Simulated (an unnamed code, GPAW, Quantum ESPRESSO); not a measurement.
**Simulated XPS, UPS and emission spectra of MnS**

Wanted: projected DOS of MnS, weighted into photoemission and X-ray emission spectra, at several levels of theory.

Program: unnamed code, Quantum ESPRESSO 7.5 and GPAW 26.7.0. Level of theory: DFT, PBE, plane-wave PAW, default files, scalar-relativistic, in the first sound run; inputs show where later runs differ. Results are calculated unless marked as measured.

Report form: the programs' logs are mostly left out.

### Step 1. Set-up

The structure is trigonal, space group R-3m (No. 166). The conventional cell has a = 3.660 Å, b = 3.660 Å, c = 8.913 Å, α = 90.00°, β = 90.00°, γ = 120.00°. Mn has 6 S at 2.58 Å nearest. Nearest to S lie 6 Mn at 2.58 Å. Farther neighbours and most contacts between anions are not listed.

### Step 2. The base run

The base run gives the projected DOS, from which the spectra are built. The DOS is taken on a denser mesh than the density.

Contents of input.yaml:

```yaml
crystal:
  lattice:
    - [1.8299960138, 1.0565486912, 2.9709202777]
    - [-1.8299960138, 1.0565486912, 2.9709202777]
    - [0.0, -2.1130973823, 2.9709202777]
  atoms:
    - { symbol: Mn, position: [0.0, 0.0, 0.0], spin: 4.0 }
    - { symbol: S, position: [0.5, 0.5, 0.5] }
magnetization:
  spin_polarized: true
kpoints:
  mp_grid: { grid: [14, 14, 14] }
  band_path:
    path:
      - [[0.0, 0.0, 0.0], [0.5, 0.5, 0.5], [0.749018, 0.250982, 0.5]]
      - [[0.5, -0.250982, 0.250982], [0.5, 0.0, 0.0], [0.0, 0.0, 0.0], [0.375491, -0.375491, 0.0]]
      - [[0.624509, 0.0, 0.375491], [0.5, 0.0, 0.5], [0.0, 0.0, 0.0]]
    npoints: 12
scf:
  occupations: { method: fermi_dirac, width: 0.05 }
  n_extra_bands: 8
hamiltonian:
  xc: pbe
  pseudopotentials: { kind: paw }
output:
  forces: true
  stress: true
  dos:
    projected: true
    de: 0.05
    e_range: [-30, 12]
    nscf_kmesh: { grid: [22, 22, 22] }
  fatbands: true
  write_density: true
  write_potential: true
  elf: true
  volumetric_format: npy
```

The run is started by

```
$ dft run input.yaml --threads 2 --pin off --max-ram 6144MiB --backend cpu --events-out ev --progress --plain --runs-dir out
```

It took 35 s on 2 threads of Arm Neoverse V1, shared host; peak memory 0.77 GiB.

This step gave:

- free energy: -4801.8404 eV
- energy at zero smearing: -4801.8362 eV
- smearing term TS: 0.008473 eV
- Fermi energy: 10.75 eV
- magnetization: 4.612 μB
- absolute magnetization: 4.612 μB
- site moments: 4.130, 0.1355 μB
- symmetry operations: 12
- pressure: -2.108 GPa
- zero of energy: Fermi level
- share of occupied states in no projected shell: 0.0113 of the occupied states in the window
- DOS at the Fermi level: 0.9402 states/eV/cell

Electronic bands along the path, in eV, zero at the Fermi level; # counts the bands kept:

```
     point  up #6  up #7  up #8  up #9  down #4  down #5  down #6  down #7
         Γ  -1.98  -1.98  -1.93   1.84     0.19     0.19     0.22     0.27
   halfway  -2.63  -0.57  -0.57   3.60     0.66     0.66     0.70     1.86
         T  -2.45   0.45   0.45   2.74     1.23     1.23     1.43     3.22
   halfway  -2.53  -1.23  -0.67   4.41     0.97     1.05     1.37     2.03
        H2  -2.66  -2.39  -2.05   4.19     0.93     0.93     1.15     1.46
jump to H0  -2.66  -2.39  -2.05   4.19     0.93     0.93     1.15     1.46
   halfway  -2.54  -1.24  -0.68   4.44     0.97     1.03     1.38     2.02
         L  -2.46   0.45   0.46   2.79     1.21     1.23     1.42     3.21
   halfway  -2.64  -0.57  -0.56   3.63     0.66     0.67     0.71     1.85
         Γ  -1.98  -1.98  -1.93   1.84     0.19     0.19     0.22     0.27
   halfway  -2.30  -1.91   0.21   4.60     0.67     0.80     1.07     1.27
        S0  -2.52  -2.19  -1.41   2.53     0.16     1.34     1.46     1.49
jump to S2  -2.52  -2.19  -1.41   2.53     0.16     1.34     1.46     1.49
   halfway  -2.65  -2.38  -2.17   1.45    -0.54     0.96     1.44     1.48
         F  -2.70  -2.70  -2.19   0.85    -0.96     0.71     1.48     1.48
   halfway  -2.01  -1.99  -1.56   3.74    -0.41     0.48     1.33     1.34
         Γ  -1.98  -1.98  -1.93   1.84     0.19     0.19     0.22     0.27
```

Of the projections kept (Mn s, Mn d, S s, S p, not projected), the largest for each band there; the rest of the weight can lie on other orbitals:

```
point      up #6      up #7      up #8               up #9    down #4    down #5    down #6    down #7
    Γ   S p 0.99   S p 0.99   S p 0.99           Mn s 0.57  Mn d 0.94  Mn d 0.94  Mn d 0.94  Mn d 0.96
    T  Mn d 0.85   S p 0.61   S p 0.61  not projected 0.99  Mn d 0.99  Mn d 0.99  Mn d 0.92  Mn d 0.69
   H2  Mn d 0.81  Mn d 0.91  Mn d 0.62           Mn s 0.62  Mn d 0.90  Mn d 0.90  Mn d 0.73  Mn d 0.92
   H0  Mn d 0.81  Mn d 0.91  Mn d 0.62           Mn s 0.62  Mn d 0.90  Mn d 0.90  Mn d 0.73  Mn d 0.92
    L  Mn d 0.86   S p 0.62   S p 0.62  not projected 0.99  Mn d 0.99  Mn d 0.99  Mn d 0.92  Mn d 0.69
    Γ   S p 0.99   S p 0.99   S p 0.99           Mn s 0.57  Mn d 0.94  Mn d 0.94  Mn d 0.94  Mn d 0.96
```

The DOS has structure finer than the step of the table below, so its rows give means over 1 eV, whole bins alone (the curve runs from -16.3 to 9.53 eV). Peaks (eV: height): total -4.9: 3.73, -2.9: 6.12, -2.5: 4.53, 1.3: 4.92; Mn 3d -4.9: 1.79, -2.9: 5.63, -2.5: 3.56, 1.3: 4.42; S 3p -6.1: 1.22, -5.6: 1.63, -4.9: 1.85, -3.6: 1.97; Mn 4s -6.2: 0.191, 1.3: 0.205, 4.1: 0.360, 8.7: 0.222; S 3s -13.3: 3.06.

* holds the states left over by the projection beside any projected weight of its own. Table of DOS by E, zero at the Fermi level; means over each step; values in states/eV/cell:

```
E (eV)   total    Mn 3d     S 3p    Mn 4s     S 3s   Mn 4p*
   -15  0.0309   1.7e-5   1.5e-4   0.0121   0.0187   1.8e-5
   -14   0.647  0.00827  0.00819    0.136    0.492  0.00104
   -13    1.32   0.0598  0.00875   0.0484     1.20  0.00184
   -12       0        0        0        0        0        0
   -11       0        0        0        0        0        0
   -10       0        0        0        0        0        0
    -9       0        0        0        0        0        0
    -8       0        0        0        0        0        0
    -7   0.216   0.0325    0.140   0.0396  0.00284   8.3e-4
    -6    1.29    0.164    0.948    0.146   0.0225   0.0133
    -5    1.98    0.737     1.15   0.0476   0.0189   0.0266
    -4    1.66    0.533     1.07   0.0193  0.00721   0.0267
    -3    3.25     2.43    0.760   0.0219   0.0123   0.0223
    -2    1.47    0.939    0.426   0.0499   0.0354   0.0196
    -1   0.724    0.349    0.320   0.0132   0.0147   0.0277
     0   0.980    0.641    0.276  0.00623  0.00444   0.0521
     1    2.84     2.58   0.0881   0.0751   0.0186   0.0810
     2    1.39     1.04    0.157   0.0976   0.0335   0.0575
     3   0.670    0.233    0.122    0.169   0.0222    0.124
     4   0.835   0.0285    0.104    0.280   0.0380    0.384
     5   0.933   0.0409   0.0861    0.205   0.0235    0.578
     6    1.21   0.0296   0.0670    0.122  0.00702    0.982
     7    1.55   0.0476   0.0508   0.0823  0.00707     1.36
     8    1.53   0.0309   0.0693    0.142  0.00912     1.28
     9    1.16   0.0192   0.0520    0.122  0.00413    0.961
```

This run's widths, added to any smearing of the DOS itself: Gaussian 0.35 eV, Lorentzian 0.2 eV plus 0.08 an eV of depth. The intensity by binding energy, zero at the Fermi level; values in % of the maximum within 13 eV:

```
binding energy (eV)  21.2 eV  60 eV  100 eV  1486.7 eV  9251.7 eV
                 -1     1.97   1.44    1.47       2.14      0.681
                  0     16.5   12.4    12.7       15.9       2.93
                  1     27.6   18.9    19.4       27.3       6.84
                  2     48.5   41.3    41.7       51.0       12.9
                  3     98.9   94.2    94.5       97.4       12.8
                  4     62.9   33.1    34.7       55.0       11.0
                  5     65.0   33.3    35.0       58.8       14.8
                  6     40.5   13.7    15.2       38.9       17.0
                  7     12.5   4.67    5.11       13.5       7.13
                  8     3.40   1.59    1.70       4.99       3.27
                  9     1.69  0.978    1.03       4.23       3.59
                 10     1.05  0.820   0.859       5.39       5.40
                 11    0.726  0.964    1.00       9.43       10.3
                 12        -   1.93    2.00       24.8       28.0
                 13        -   6.38    6.61       91.3        104
                 14        -   4.59    4.76       68.9       80.0
                 15        -   1.50    1.55       21.6       25.2
                 16        -  0.639   0.663       8.23       9.43
```

Maxima picked by a test of local sharpness, so broad peaks and shoulders can be missing; peaks within 0.45 eV of a curve's cut are left out. Valence peaks, by row:

```
photon energy (eV)  binding energy (eV)  height (% of the maximum within 13 eV)  main shell  its share (%)
              21.2                 4.75                                   68.83        S 3p          66.35
              21.2                  2.9                                     100       Mn 3d           71.9
                60                 13.3                                    7.21        S 3s          77.54
                60                 4.75                                   37.12       Mn 3d          82.04
                60                 2.85                                     100       Mn 3d          96.02
                60                  0.4                                   18.91       Mn 3d          89.38
               100                 13.3                                   7.466        S 3s          78.26
               100                 4.75                                   38.88       Mn 3d          77.31
               100                 2.85                                     100       Mn 3d          94.75
               100                  0.4                                   19.34       Mn 3d          86.27
              1487                 13.3                                   104.7        S 3s          96.03
              1487                  4.8                                   61.71        S 3p          52.98
              1487                 2.85                                     100       Mn 3d          76.58
              9252                13.35                                   120.2        S 3s          95.75
              9252                  5.7                                   17.55       Mn 4s          44.12
              9252                  2.4                                   16.28        S 3s          34.94
```

Shapes are the site's partial DOS without matrix elements, which overweights lines from ligand s bands. Intensity against emission energy less the core level's binding energy, zero at the Fermi level; read off at these points; values in % of the unpolarised maximum:

```
emission energy less the core level's binding energy (eV)  Mn L-alpha  S K-beta  S K-beta, E along x  S K-beta, E along y  S K-beta, E along z  S L2,3
                                                    -16.0       0.235     0.655                0.654                0.654                0.655    6.12
                                                    -15.0       0.384     0.887                0.885                0.885                0.889    16.8
                                                    -14.0       0.919      1.35                 1.35                 1.35                 1.36    59.9
                                                    -13.0        1.48      1.57                 1.57                 1.57                 1.58    85.7
                                                    -12.0       0.683      1.59                 1.59                 1.59                 1.59    19.5
                                                    -11.0       0.551      2.01                 2.01                 2.01                 2.01    6.83
                                                    -10.0       0.644      2.88                 2.88                 2.88                 2.87    3.43
                                                     -9.0       0.897      4.65                 4.66                 4.66                 4.63    2.09
                                                     -8.0        1.51      9.30                 9.33                 9.33                 9.24    1.47
                                                     -7.0        3.84      27.9                 28.0                 28.0                 27.7    1.51
                                                     -6.0        10.1      73.2                 73.3                 73.3                 72.9    3.04
                                                     -5.0        29.1      96.7                 97.1                 97.1                 96.0    2.77
                                                     -4.0        31.5      96.0                 96.4                 96.4                 95.1    1.54
                                                     -3.7        38.7      99.6                 99.9                 99.9                 99.1    1.34
                                                     -3.0        93.9      73.5                 72.9                 72.9                 74.8    2.10
                                                     -2.9        98.7      68.4                 67.8                 67.8                 69.6    2.32
                                                     -2.0        43.6      46.7                 46.4                 46.4                 47.3    4.33
                                                     -1.0        19.4      35.0                 34.8                 34.8                 35.3    2.19
                                                      0.0        12.6      19.3                 18.5                 18.5                 18.7   0.619
                                                      1.0        1.92      4.75                 4.66                 4.66                 4.70   0.238
```

Sums over each group's atoms; left-over states aren't shared out by site. Site centres, by row:

```
group  element  shell  occupied states  centre of occupied part (eV)  centre up to the window's top (eV)
  Mn1       Mn     4s           0.5369                        -8.141                               1.177
  Mn1       Mn     3d            5.481                        -3.172                              -1.063
   S2        S     3s            1.826                        -12.78                               -11.4
   S2        S     3p            4.989                        -4.083                              -2.865
```

Shapes are the site's partial DOS without matrix elements, which overweights lines from ligand s bands. Emission peaks, by row:

```
               line  energy (eV)  height (%)
         Mn L-alpha         -4.7       33.11
         Mn L-alpha        -2.85         100
           S K-beta        -4.75       98.35
           S K-beta        -3.65         100
S K-beta, E along x         -4.8        98.6
S K-beta, E along x        -3.65       100.2
S K-beta, E along y         -4.8        98.6
S K-beta, E along y        -3.65       100.2
S K-beta, E along z        -4.75       97.82
S K-beta, E along z         -3.6       99.73
             S L2,3        -13.3         100
             S L2,3         -2.3       5.334
```

Spin density in the ac plane of the conventional cell at fractional y = 0.000, with atoms of Mn and S within 0.2 Å of it.

Values in e/Å³, 24 rows by 14 columns, each cell a mean:
```
5.2 3.2 1.0 0.3 0.1 0.0 0.0 0.0 0.0 0.0 0.1 0.4 1.7 4.0
1.1 0.7 0.3 0.1 0.0 0.0 0.0 0.0 0.0 0.0 0.1 0.2 0.5 0.9
0.2 0.1 0.1 0.0 0.0 0.0 0.0 0.0 0.0 0.0 0.0 0.1 0.1 0.2
0.0 0.0 0.0 0.0 0.0 0.0 0.0 0.0 0.0 0.0 0.0 0.0 0.0 0.0
0.0 0.0 0.0 0.0 0.0 0.0 0.0 0.0 0.0 0.0 0.0 0.0 0.0 0.0
0.0 0.0 0.0 0.0 0.0 0.0 0.0 0.0 0.0 0.0 0.0 0.0 0.0 0.0
0.0 0.0 0.0 0.0 0.0 0.0 0.1 0.1 0.1 0.0 0.0 0.0 0.0 0.0
0.0 0.0 0.0 0.0 0.0 0.1 0.1 0.1 0.1 0.1 0.0 0.0 0.0 0.0
0.0 0.0 0.0 0.0 0.0 0.1 0.1 0.1 0.1 0.1 0.0 0.0 0.0 0.0
0.0 0.0 0.0 0.0 0.0 0.0 0.1 0.1 0.0 0.0 0.0 0.0 0.0 0.0
0.0 0.0 0.0 0.0 0.0 0.0 0.0 0.0 0.0 0.0 0.0 0.0 0.0 0.0
0.0 0.0 0.0 0.0 0.0 0.0 0.0 0.0 0.0 0.0 0.0 0.0 0.0 0.0
0.0 0.0 0.0 0.0 0.0 0.0 0.0 0.0 0.0 0.0 0.0 0.0 0.0 0.0
0.0 0.0 0.0 0.0 0.0 0.0 0.0 0.0 0.0 0.0 0.0 0.0 0.0 0.0
0.0 0.0 0.0 0.0 0.0 0.0 0.1 0.1 0.1 0.0 0.0 0.0 0.0 0.0
0.0 0.0 0.0 0.0 0.0 0.1 0.1 0.1 0.1 0.1 0.0 0.0 0.0 0.0
0.0 0.0 0.0 0.0 0.0 0.1 0.1 0.1 0.1 0.1 0.0 0.0 0.0 0.0
0.0 0.0 0.0 0.0 0.0 0.0 0.0 0.0 0.0 0.0 0.0 0.0 0.0 0.0
0.0 0.0 0.0 0.0 0.0 0.0 0.0 0.0 0.0 0.0 0.0 0.0 0.0 0.0
0.0 0.0 0.0 0.0 0.0 0.0 0.0 0.0 0.0 0.0 0.0 0.0 0.0 0.0
0.1 0.1 0.0 0.0 0.0 0.0 0.0 0.0 0.0 0.0 0.0 0.0 0.0 0.1
0.4 0.3 0.2 0.1 0.0 0.0 0.0 0.0 0.0 0.0 0.0 0.1 0.2 0.3
2.5 1.6 0.6 0.2 0.1 0.0 0.0 0.0 0.0 0.0 0.1 0.3 0.9 1.9
7.2 4.4 1.3 0.4 0.1 0.0 0.0 0.0 0.0 0.1 0.2 0.5 2.3 5.5
```
Columns run along a (3.7 Å), rows up along c (8.9 Å), edges of the conventional cell, whose origin can differ from the input's. Atoms in or near the plane, at fractional coordinates: Mn at (0.00, 0.00), S at (0.00, 0.50).

Electrostatic potential energy in the ac plane of the conventional cell at fractional y = 0.000, with atoms of Mn and S within 0.2 Å of it. With pseudopotentials it is smooth inside the atoms' cores, unlike the true potential.

Values in eV, 24 rows by 14 columns, each cell a mean:
```
-37 -36 -27  -6   7  11  12  13  12  10   3 -13 -33 -37
-26 -20  -7   4   9  11  12  12  12  11   8   1 -13 -23
  2   4   7  10  11  11  10  10  10  11  10   9   6   3
 11  11  12  12  11  10   9   8   9  11  12  12  11  11
 13  13  13  13  12  10   8   8   9  11  12  13  13  13
 14  14  13  13  12  10   9   9   9  11  12  13  14  14
 14  14  13  12  11   9   8   7   8  10  11  13  13  14
 13  13  13  12  10   8   6   6   7   9  11  12  13  13
 10  11  11  11  10   8   7   6   7   9  11  11  11  11
 -5  -2   5   9  10  10   9   9  10  10  10   8   3  -3
-26 -25 -13   2  10  11  12  12  12  11   8  -2 -19 -26
-17 -24 -25  -5   8  12  13  13  12  11   5 -13 -27 -21
-22 -27 -22  -2   9  12  12  12  12  11   6  -9 -26 -25
-20 -16  -4   6  10  11  11  11  11  11   9   4  -9 -18
  5   6   9  10  10   9   8   8   8  10  11  10   8   6
 12  12  12  11  10   8   6   6   7   9  11  12  12  12
 14  13  13  12  10   8   7   6   7   9  11  12  13  14
 14  14  13  12  11  10   8   8   9  10  12  13  13  14
 14  14  13  13  12  10   9   8   9  11  12  13  13  14
 13  13  13  12  12  10   8   8   9  11  12  13  13  13
  8   9  10  11  11  10   9   9  10  11  11  11  10   9
 -9  -5   3   8  10  11  11  11  11  11   9   6   0  -7
-34 -31 -17   0   8  11  12  12  12  10   6  -5 -24 -33
-37 -37 -31  -9   6  11  12  13  12   9   2 -17 -35 -37
```
Columns run along a (3.7 Å; values clipped at the 3rd and 97th percentile), rows up along c (8.9 Å), edges of the conventional cell, whose origin can differ from the input's. Atoms in or near the plane, at fractional coordinates: Mn at (0.00, 0.00), S at (0.00, 0.50).

ELF in the ac plane of the conventional cell at fractional y = 0.000, with atoms of Mn and S within 0.2 Å of it. It is the smooth field of the valence electrons, not physical close to the nuclei.

Ten even steps from '0' (0.04) to '9' (0.86), each cell a mean:
```
98521111111368
54212345431134
11124677753111
00135788875210
00135788864200
00023455543100
00011222211000
21110011000112
76531000012456
99874100125799
67997310158997
03898411269962
25898411268973
89986210147998
88752100013688
54321000001234
00001111111000
00012333322100
00124677653200
00136788875210
00135788864210
22113566642112
76311233321246
98520111101379
```
Columns run along a (3.7 Å), rows up along c (8.9 Å), edges of the conventional cell, whose origin can differ from the input's. Atoms in or near the plane, at fractional coordinates: Mn at (0.00, 0.00), S at (0.00, 0.50).

The spectra weight each projected shell by its atomic cross section (Dirac–Hartree–Slater) and angular factor, for unpolarised light with the analyser at 90° from the beam. Broadening, on top of any smearing of the DOS itself: a Gaussian of 0.35 eV and a Lorentzian of 0.2 eV plus 0.08 times the binding energy (full widths), Fermi edge at 300 K. Curves are cut 10 eV under the photon energy, above any shell that the free atom's threshold puts out of reach, or at the lower edge of the window: 11.2 eV at 21.2 eV, 16.3 eV at 60 eV, 16.3 eV at 100 eV, 16.3 eV at 1486.7 eV and 16.3 eV at 9251.7 eV. A star in tables and legends marks shells that hold the states left over by the projection (1.1 % of the filled ones), a stand-in for orbitals that the files don't project on. Dipole terms alone, which is rough above 3 keV; no background, satellites or final-state effects.

Share of each shell in the spectrum's area (%), by photon energy:

```
shell  21.2 eV  60 eV  100 eV  1486.7 eV  9251.7 eV
Mn 4s      0.2    0.4     0.3        3.7       11.2
Mn 3d     43.5   83.1    79.7       29.3        2.7
 S 3s      0.0    5.2     5.3       41.5       78.2
 S 3p     56.2   11.3    14.7       25.3        7.7
```

At the Fermi level the DOS is 0.94 states/eV a cell, and on the broadened curves Mn 3d holds 60 % of the total there.

(Part 1 of 3 ends here.)

[Logs are printed without paths, hosts, clocks, repeated set-up lines and the standing remarks that a program may print on its own settings, such as how far it seeks lower states.]

[Hosts, paths, dates, database ids (printed as entryN), source tags and the programs' standing remarks are cut or masked in the printed files.]

[Maps of the electrostatic potential energy from the unnamed code leave out the sawtooth potential of an applied field or a dipole correction, so their vacuum need not be flat; work functions include it.]

[Peak lists hold at most the 14 tallest peaks of each spectrum; further lines can be left out.]
